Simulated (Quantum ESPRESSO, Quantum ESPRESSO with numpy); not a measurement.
# CuCl: Seebeck coefficient, 300 K against p-type doping, fitted and tested on a withheld row

System: CuCl, 1 Cu and 1 Cl in the cell, space group F-43m. Cell as run: a = 3.678, b = 3.678, c = 3.678 Å, angles 60.0, 60.0, 60.0°, 2 atoms. From the study “Band extrema and thermoelectric coefficients of CuCl”.

Method: DFT LDA, scalar-relativistic, plane waves, GBRV ultrasoft pseudopotentials (Quantum ESPRESSO 7.5). Settings shared by all rows: cutoff 45 Ry. Semilocal functionals usually give gaps that are too small, and light masses that are too light along with them. Without spin–orbit coupling the valence top is threefold; the coupling would split off one band and change the heavy-hole masses. If the crystal is layered, the relaxed spacing and all that follows from it lack the dispersion forces that bind the layers.

Mean of the diagonal.

Computed values, one withheld:

```csv
p-type doping (cm⁻³),"Seebeck coefficient, 300 K (μV/K)"
1.000e17,859.9
1.000e18,661.5
3.000e18,566.9
1.000e19,?
3.000e19,369.4
1.000e20,267.9
3.000e20,180.0
1.000e21,99.5
```

What Seebeck coefficient, 300 K should the row at p-type doping = 1.000e19 cm⁻³ hold? Fit a suitable law to the other rows.

**Law.** For a non-degenerate semiconductor the Seebeck coefficient moves by (k/e) ln 10 = 198 μV/K for each decade of carriers, a straight line in log10 n. Only rows with |S| over 200 μV/K (a picked bound, near the onset of degeneracy) and past any maximum of |S| are used. In symbols, S = c0 + c1 log10 n, with Seebeck coefficient, 300 K in μV/K.

**Fit.** Least squares on 5 rows: the means are 18.5908 for log10 n and 545.12 for the value; the sums about the means are Sxx = 5.66383 and Sxy = -1118.37. So c1 = Sxy/Sxx = -197.458 and c0 = 545.12 − c1 × 18.5908 = 4216.02.

```csv
p-type doping (cm⁻³),log10 n,computed,fit,computed − fit
1.000e17,17,859.9,859.23,0.67
1.000e18,18,661.5,661.78,-0.28
3.000e18,18.477,566.9,567.59,-0.69
3.000e19,19.477,369.4,370.13,-0.73
1.000e20,20,267.9,266.86,1.04
```

The slope is -197 μV/K a decade, 100 % of the non-degenerate 198.

**Prediction.** At p-type doping = 1.000e19 cm⁻³, log10 n = 19, so the law predicts 464.32 μV/K. The computed value is 463.4 μV/K, 0.92 below the prediction (0.2 % of it). The row lies between fitted rows, so this is an interpolation. The miss is 1.3 times the rms residual of the fit, 0.72.

Wall times in the study that this comes from, which may hold more runs than are used here (Quantum ESPRESSO's pw.x, LDA, CuCl, 2 atoms, cutoff 45 Ry), all on 4 MPI ranks of Arm Neoverse V2, shared host:

| run | k-mesh | dense mesh | runs | wall time |
| --- | --- | --- | --- | --- |
| SCF | 6×6×6 | – | 1 | 3.5 s |
| cell relaxation | 12×12×12 | – | 1 | 3.7 min |
| SCF | 12×12×12 | – | 1 | 25 s |
| states at fixed density | 22×22×22 | 22×22×22 | 1 | 73 s |
| bands at fixed density | – | – | 2 | 4.5 to 8.2 s each |

Each time is that of one step. Some steps read the files of earlier runs, which need not all be listed here.

[Launcher and loader lines and one remark on files are left out of these logs.]

[Logs are printed without paths, hosts, clocks, repeated set-up lines and the standing remarks that a program may print on its own settings, such as how far it seeks lower states.]

[Hosts, paths, dates, database ids (printed as entryN), source tags and the programs' standing remarks are cut or masked in the printed files.]
